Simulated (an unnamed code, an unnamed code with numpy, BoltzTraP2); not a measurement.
**CdS (Hawleyite): gap and masses at several levels of theory**

Which level of theory is worth its cost for the band edges of CdS (Hawleyite)?

Method: DFT LDA, scalar-relativistic, plane waves, PAW; PAW set soft_1, in the first sound run; inputs show where later runs differ, in the unnamed code.

### 1. The structure

Symmetry: F-43m, No. 216, cubic system. Conventional cell: a = 5.833 Å, b = 5.833 Å, c = 5.833 Å, α = 90.00°, β = 90.00°, γ = 90.00°. Nearest to Cd lie 4 S at 2.53 Å. S has 4 Cd at 2.53 Å nearest. Farther neighbours and most contacts between anions are not listed.

### 2. The cell as tabulated

The cell keeps its given size, so that the results do not carry the functional's error in volume. Symmetry or small forces leave the ions in place.

Contents of input.yaml:

```yaml
crystal:
  lattice:
    - [0.0, 2.9165, 2.9165]
    - [2.9165, 0.0, 2.9165]
    - [2.9165, 2.9165, 0.0]
  atoms:
    - { symbol: Cd, position: [0.0, 0.0, 0.0] }
    - { symbol: S, position: [0.75, 0.75, 0.75] }
kpoints:
  mp_grid: { grid: [8, 8, 8] }
hamiltonian:
  xc: lda
  pseudopotentials: { kind: paw, paw: { folder: soft_1 }, xc_functional: pbe }
scf:
  occupations: { method: gaussian, width: 0.02 }
output:
  forces: true
  stress: true
  eigenvalues: true
  populations: true
```

The run is started by

```console
$ dft run input.yaml --threads 4 --pin off --max-ram 9216MiB --backend cpu --events-out ev --progress --plain --runs-dir out
```

Numbers of over 12 decimals in the logs are rounded to 6 here.

The program printed:

```text
Engine: dft, aarch64-unknown-linux-gnu
Pseudopotentials: kind: paw
Pseudopotential: Cd, paw, valence charge 20, recommended cutoff 420 eV (normal), soft_1/Cd.paw
Pseudopotential: S, paw, valence charge 6, recommended cutoff 420 eV (normal), soft_1/S.paw
Functional definition: SPW92
  exchange = slater_x
  correlation = pw_c
Crystal: 2 atoms, lattice volume = 49.615 Å³
[...]
k-point 1: bands = [... 9 lower, -0.6462, 5.5327, 6.5009, 6.5009, 8.3861, 12.6860, 13.1630, 13.1630]
  k-point 2: bands = [... 9 lower, -0.6411, 4.0491, 6.2198, 6.2198, 9.1697, 12.6781, 13.4739, 13.4739]
  k-point 28: bands = [... 9 lower, -0.0062, 2.6174, 4.2940, 4.3848, 11.8596, 11.8844, 13.6178, 14.4160]
--- Löwdin populations: 2 sites ---
  site symbol       q [e]
     0     Cd     18.7608
     1      S      7.0293
  spilling = 0.008075 (of n_electrons = 26.000000)
[key lines of the parts left out:]
SCF converged after 7 iterations
Free energy (F): -8988.686626 eV
Fermi energy:    7.058416 eV
P = ⅓ Tr σ = -2.4462 GPa (-24.462 kbar)
```

Run time: 0.75 s. Hardware: 4 threads of Arm Neoverse V2, shared host; peak memory 0.31 GiB; 2.4 s of CPU time.

Numbers from this step:

| Quantity | Value |
| --- | --- |
| free energy | -8988.6866 eV |
| pressure | -2.446 GPa |
| energy per atom | -4494.3433 eV |
| volume per atom | 24.81 Å³/atom |
| VBM k | 0, 0, 0 |
| CBM k | 0, 0, 0 |
| gap on the ground-state mesh | 0.8641 eV |
| direct gap on the ground-state mesh | 0.8641 eV |

At this level the gap is 0.86 eV on the k-mesh of the self-consistent run, which can miss the band edges.

### 3. Effective masses

The curvature is taken from levels at small steps around each extremum, in 13 directions and at two step lengths.

input.yaml, the sections that differ from step 2:

```yaml
scf:
  occupations: { method: gaussian, width: 0.01 }
  n_extra_bands: 8
output:
  eigenvalues: true
  eigenstates:
    kpoints:
      - [0.0, 0.0, 0.0]
      - [0.0, 0.003713403, 0.003713403]
      - [0.003713403, 0.0, 0.003713403]
      - [0.003713403, 0.003713403, 0.0]
      - [0.002625773, 0.002625773, 0.005251545]
      - [-0.002625773, 0.002625773, 0.0]
      - [0.002625773, 0.005251545, 0.002625773]
      - [-0.002625773, 0.0, 0.002625773]
      [... 98 more points cut here ...]
checkpoint:
  read: start.run
  write: ck
  compress: false
  write_wavefunctions: false
  write_every: 100000
# crystal, kpoints, hamiltonian: as in step 2
```

The program printed:

```text
[...]
Crystal: 2 atoms, lattice volume = 49.615 Å³
Basis set: ecut = 420 eV, 941 PW (Γ)
Bands: 21, of which v1, the nominal top of the filled ones, is band 13 counted from 1 (12 counted from 0)
Symmetry: 24 space group operations
[...]
k-points: 29 of 512 (time reversal used)
[...]
--- Band table (eV; the first three rows and the last of 29) ---
  k-point 0: bands = [... 9 lower, -0.6449, 6.6261, 6.6261, 6.6261, 7.4902, 12.9629, 12.9629, 12.9629, ... 4 higher]
  k-point 1: bands = [... 9 lower, -0.6461, 5.5327, 6.5009, 6.5009, 8.3861, 12.6860, 13.1630, 13.1630, ... 4 higher]
  k-point 2: bands = [... 9 lower, -0.6410, 4.0491, 6.2198, 6.2198, 9.1697, 12.6781, 13.4739, 13.4739, ... 4 higher]
  k-point 28: bands = [... 9 lower, -0.0061, 2.6174, 4.2940, 4.3848, 11.8596, 11.8844, 13.6178, 14.4160, ... 4 higher]
[key lines of the parts left out:]
SCF converged after 2 iterations
Free energy (F): -8988.686626 eV
Fermi energy:    7.058219 eV
```

Wall time 2 s (4 threads); peak memory 0.31 GiB; 7.4 s of CPU time.

This step gave:

```yaml
gap: 0.8641 eV
least_direct_gap_at_the_extrema: 0.8641 eV
```

Principal masses from central differences at 0.008 and 0.03 1/Å; none where several bands meet, where no mass tensor could be fitted or where the gap at the point is too small for a parabola. Band extrema:

```csv
band,point,k1,k2,k3,valleys in the zone,degeneracy,E - E_VBM (eV),direct gap there (eV),m1 (m_e),m2 (m_e),m3 (m_e),DOS mass of one valley (m_e),conductivity mass (m_e),non-parabolicity (1/eV)
conduction,Γ,0,0,0,1,1,0.8641,0.8641,0.098,0.098,0.098,0.098,0.098,1.1
valence,Γ,0,0,0,1,3,0,0.8641,-,-,-,-,-,-
```

The refined gap is 0.864 eV, within a few meV of the value on the ground-state mesh. The valence top is threefold here, which spin–orbit coupling would split.

### 4. Ground state, r2SCAN

The same cell under r2SCAN, with the cutoff that its files recommend.

This step: DFT r2SCAN, scalar-relativistic, plane waves, PAW; PAW set soft_1 (unnamed code).

input.yaml, the sections that differ from step 3:

```yaml
hamiltonian:
  xc: r2scan
  pseudopotentials: { kind: paw, paw: { folder: soft_1 } }
scf:
  occupations: { method: gaussian, width: 0.01 }
output:
  forces: true
  stress: true
  eigenvalues: true
  populations: true
# crystal, kpoints: as in step 3
# checkpoint: removed
```

The program printed:

```text
[...]
Crystal: 2 atoms, lattice volume = 49.615 Å³
Basis set: ecut = 500 eV, 1243 PW (Γ), exchange–correlation on 128×128×128 points (64 copies of the dense FFT grid, shifted against one another)
Bands: 17, of which v1, the nominal top of the filled ones, is band 13 counted from 1 (12 counted from 0)
Symmetry: 24 space group operations
[...]
k-point 1: bands = [... 9 lower, -0.8356, 5.6687, 6.5228, 6.5228, 9.0339, 13.4039, 13.9009, 13.9009]
  k-point 2: bands = [... 9 lower, -0.8300, 4.1583, 6.2432, 6.2432, 9.8752, 13.3653, 14.1979, 14.1979]
  k-point 28: bands = [... 9 lower, -0.1900, 2.7377, 4.3402, 4.3990, 12.3696, 12.5992, 14.4304, 15.0608]
--- Löwdin populations: 2 sites ---
  site symbol       q [e]
     0     Cd     18.6997
     1      S      7.1139
  spilling = 0.007166 (of n_electrons = 26.000000)
[key lines of the parts left out:]
SCF converged after 7 iterations
Free energy (F): -9175.664487 eV
Fermi energy:    7.442322 eV
P = ⅓ Tr σ = 1.5041 GPa (15.041 kbar)
```

It took 2.3 s on 4 threads; peak memory 0.47 GiB; 7 s of CPU time.

Numbers from this step:

| Item | Value |
| --- | --- |
| free energy | -9175.6645 eV |
| pressure | 1.504 GPa |
| energy per atom | -4587.8322 eV |
| gap on the ground-state mesh | 1.592 eV |
| direct gap on the ground-state mesh | 1.592 eV |

At this level the gap is 1.59 eV on the k-mesh of the self-consistent run, which can miss the band edges.

### 5. Curvature at the band edges, r2SCAN

input.yaml, the sections that differ from step 4:

```yaml
scf:
  occupations: { method: gaussian, width: 0.01 }
  n_extra_bands: 8
output:
  eigenvalues: true
  eigenstates:
    kpoints:
      - [0.0, 0.0, 0.0]
      - [0.0, 0.003713403, 0.003713403]
      - [0.003713403, 0.0, 0.003713403]
      - [0.003713403, 0.003713403, 0.0]
      - [0.002625773, 0.002625773, 0.005251545]
      - [-0.002625773, 0.002625773, 0.0]
      - [0.002625773, 0.005251545, 0.002625773]
      - [-0.002625773, 0.0, 0.002625773]
      [... 98 more points cut here ...]
checkpoint:
  read: start.run
  write: ck
  compress: false
  write_wavefunctions: false
  write_every: 100000
# crystal, kpoints, hamiltonian: as in step 4
```

The program printed:

```text
[...]
Crystal: 2 atoms, lattice volume = 49.615 Å³
Basis set: ecut = 500 eV, 1243 PW (Γ), exchange–correlation on 128×128×128 points (64 copies of the dense FFT grid, shifted against one another)
Bands: 21, of which v1, the nominal top of the filled ones, is band 13 counted from 1 (12 counted from 0)
Symmetry: 24 space group operations
[...]
k-points: 29 of 512 (time reversal used)
[...]
--- Band table (eV; the first three rows and the last of 29) ---
  k-point 0: bands = [... 9 lower, -0.8346, 6.6465, 6.6465, 6.6465, 8.2382, 13.6972, 13.6972, 13.6972, ... 4 higher]
  k-point 1: bands = [... 9 lower, -0.8355, 5.6687, 6.5229, 6.5229, 9.0340, 13.4039, 13.9010, 13.9010, ... 4 higher]
  k-point 2: bands = [... 9 lower, -0.8299, 4.1584, 6.2433, 6.2433, 9.8752, 13.3653, 14.1979, 14.1979, ... 4 higher]
  k-point 28: bands = [... 9 lower, -0.1899, 2.7378, 4.3403, 4.3991, 12.3696, 12.5993, 14.4304, 15.0608, ... 4 higher]
[key lines of the parts left out:]
SCF converged after 2 iterations
Free energy (F): -9175.664487 eV
Fermi energy:    7.442394 eV
```

Wall time 4.1 s (4 threads); peak memory 0.43 GiB.

This step gave:

* gap: 1.592 eV
* least direct gap at the extrema: 1.592 eV

Principal masses from central differences at 0.008 and 0.03 1/Å; none where several bands meet, where no mass tensor could be fitted or where the gap at the point is too small for a parabola. Band extrema:

```csv
band,point,k1,k2,k3,valleys in the zone,degeneracy,E - E_VBM (eV),direct gap there (eV),m1 (m_e),m2 (m_e),m3 (m_e),DOS mass of one valley (m_e),conductivity mass (m_e),non-parabolicity (1/eV)
conduction,Γ,0,0,0,1,1,1.592,1.592,0.154,0.154,0.154,0.154,0.154,-
valence,Γ,0,0,0,1,3,0,1.592,-,-,-,-,-,-
```

The gap goes from 0.86 eV at the first level to 1.59 eV.

### 6. Ground state, LDA with spin–orbit coupling

This step: DFT LDA, spin-orbit coupling, plane waves, PAW; PAW set soft_1 (unnamed code).

input.yaml, the sections that differ from step 5:

```yaml
hamiltonian:
  xc: lda
  pseudopotentials: { kind: paw_fr, paw: { folder: soft_1 }, xc_functional: pbe }
scf:
  occupations: { method: gaussian, width: 0.01 }
output:
  forces: true
  stress: true
  eigenvalues: true
  populations: true
magnetization:
  noncollinear: true
  spin_orbit: true
# crystal, kpoints: as in step 5
# checkpoint: removed
```

The program printed:

```text
[...]
non-collinear run that drives no moment, with spin-orbit: no starting moment large enough to seed its density (crystal.atoms[].spin), no starting occupations that ask for one, no magnetisation constraint and no magnetic field, so the semilocal B_xc is pinned to zero
Crystal: 2 atoms, lattice volume = 49.615 Å³
Basis set: ecut = 420 eV, 941 PW (Γ)
[...]
k-point 2: bands = [... 22 lower, 6.1998, 6.1998, 6.2235, 6.2569, 9.1686, 9.1686, 12.6585, 12.6585, ... 4 higher]
  k-point 28: bands = [... 22 lower, 4.2433, 4.3337, 4.3719, 4.4038, 11.8468, 11.8606, 11.8773, 11.9041, ... 4 higher]
--- Löwdin populations: 2 sites ---
  site symbol       q [e]
     0     Cd     18.7602
     1      S      7.0287
  spilling = 0.008120 (of n_electrons = 26.000000)
[key lines of the parts left out:]
SCF converged after 7 iterations
Magnetization: |M| = 0.0000 μB,  M = (+0.0000, +0.0000, +0.0000) μB
Free energy (F): -8991.295317 eV
Fermi energy:    7.067454 eV
P = ⅓ Tr σ = -2.5071 GPa (-25.071 kbar)
```

Run time: 3 s. Hardware: 4 threads; peak memory 0.48 GiB; 10 s of CPU time.

Numbers from this step:

- free energy: -8991.2953 eV
- pressure: -2.507 GPa
- energy per atom: -4495.6477 eV
- gap on the ground-state mesh: 0.8488 eV
- direct gap on the ground-state mesh: 0.8488 eV

For the gap on the ground-state mesh, step 2 gave 0.864 eV; this run, with LDA spin-orbit and smearing width 0.01 eV, gives 0.849 eV.

### 7. Curvature at the band edges, LDA with spin–orbit coupling

input.yaml, the sections that differ from step 6:

```yaml
scf:
  occupations: { method: gaussian, width: 0.01 }
  n_extra_bands: 16
output:
  eigenvalues: true
  eigenstates:
    kpoints:
      - [0.0, 0.0, 0.0]
      - [0.0, 0.003713403, 0.003713403]
      - [0.003713403, 0.0, 0.003713403]
      - [0.003713403, 0.003713403, 0.0]
      - [0.002625773, 0.002625773, 0.005251545]
      - [-0.002625773, 0.002625773, 0.0]
      - [0.002625773, 0.005251545, 0.002625773]
      - [-0.002625773, 0.0, 0.002625773]
      [... 98 more points cut here ...]
checkpoint:
  read: start.run
  write: ck
  compress: false
  write_wavefunctions: false
  write_every: 100000
# crystal, kpoints, hamiltonian, magnetization: as in step 6
```

The program printed:

```text
[...]
Crystal: 2 atoms, lattice volume = 49.615 Å³
Basis set: ecut = 420 eV, 941 PW (Γ)
Bands: 42, of which v1, the nominal top of the filled ones, is band 26 counted from 1 (25 counted from 0)
Symmetry: 24 space group operations + 24 with time reversal
[...]
k-points: 29 of 512 (time reversal used)
Projection manifold: j_resolved (fully-relativistic pseudo-atomic orbitals)
[...]
k-point 0: bands = [... 22 lower, 6.6431, 6.6431, 6.6431, 6.6431, 7.4918, 7.4918, 12.6665, 12.6665, ... 12 higher]
  k-point 1: bands = [... 22 lower, 6.4847, 6.4847, 6.5070, 6.5312, 8.3865, 8.3865, 12.6094, 12.6094, ... 12 higher]
  k-point 2: bands = [... 22 lower, 6.1999, 6.1999, 6.2236, 6.2569, 9.1686, 9.1686, 12.6585, 12.6585, ... 12 higher]
  k-point 28: bands = [... 22 lower, 4.2433, 4.3337, 4.3720, 4.4039, 11.8468, 11.8606, 11.8773, 11.9041, ... 12 higher]
[key lines of the parts left out:]
SCF converged after 3 iterations
Magnetization: |M| = 0.0000 μB,  M = (+0.0000, +0.0000, +0.0000) μB
Free energy (F): -8991.295317 eV
Fermi energy:    7.067475 eV
```

Run time: 12 s. Hardware: 4 threads; peak memory 0.49 GiB; 46 s of CPU time.

This step gave:

* gap: 0.8487 eV
* valence splittings: 0.0468 eV below the top, at the valence-band maximum
* split-off energy at Γ: 0.0468 eV
* gap on the ground-state mesh: 0.8487 eV
* direct gap on the ground-state mesh: 0.8487 eV
* least direct gap at the extrema: 0.8487 eV

Principal masses from central differences at 0.008 and 0.03 1/Å; none where several bands meet, where no mass tensor could be fitted or where the gap at the point is too small for a parabola. Band extrema:

```csv
band,point,k1,k2,k3,valleys in the zone,degeneracy,E - E_VBM (eV),direct gap there (eV),m1 (m_e),m2 (m_e),m3 (m_e),DOS mass of one valley (m_e),conductivity mass (m_e),non-parabolicity (1/eV)
conduction,Γ,0,0,0,1,2,0.8487,0.8487,0.098,0.098,0.098,0.098,0.098,1.1
valence,Γ,0,0,0,1,4,0,0.8487,-,-,-,-,-,-
```

The gap goes from 0.86 eV at the first level to 0.85 eV, with spin–orbit coupling as the only change.

### 8. The levels side by side

This step: a comparison of the levels above (unnamed code with numpy post-processing).

Conductivity masses. Electrons: from the curvature at the edge. Holes: thermal values at 300 K, over all valleys and branches. CPU times add up the ground-state, band and mass runs of each level on shared hosts; where the first level's ground state is a relaxation, they do not compare like with like.

```csv
level,gap (eV),VBM,CBM,electron conductivity mass (mₑ),hole conductivity mass (mₑ),CPU (s)
"LDA, PAW",0.864,Γ,Γ,0.098,0.818,26
"r2SCAN, PAW",1.592,Γ,Γ,0.154,0.848,50
"LDA, spin-orbit coupling, PAW",0.849,Γ,Γ,0.098,0.909,134
```

### 9. Results

| Property | Result |
| --- | --- |
| LDA, PAW | gap 0.86 eV, Γ to Γ, electron conductivity mass 0.098 mₑ |
| r2SCAN, PAW | gap 1.59 eV, Γ to Γ, electron conductivity mass 0.154 mₑ |
| LDA, spin-orbit coupling, PAW | gap 0.85 eV, Γ to Γ, electron conductivity mass 0.098 mₑ |

The electron mass follows the gap, from 0.098 to 0.15 mₑ, so it needs a level that gets the gap right. At the common cell the levels leave pressures from -2.5 to 1.5 GPa; each relaxed on its own would give another gap. Spin–orbit coupling changes the gap by -0.02 eV. The widest gap comes from a level without spin–orbit coupling, which acts on the edges that have heavy-atom p or d character. Every level here is semilocal, and such functionals tend to give gaps that are too small, so their spread is no measure of the error. All levels share one cell, so the differences come from the level of theory, with the cutoffs and files that go with it.

[Launcher and loader lines and one remark on files are left out of these logs.]

[Logs are printed without paths, hosts, clocks, repeated set-up lines and the standing remarks that a program may print on its own settings, such as how far it seeks lower states.]

[Hosts, paths, dates, database ids (printed as entryN), source tags and the programs' standing remarks are cut or masked in the printed files.]
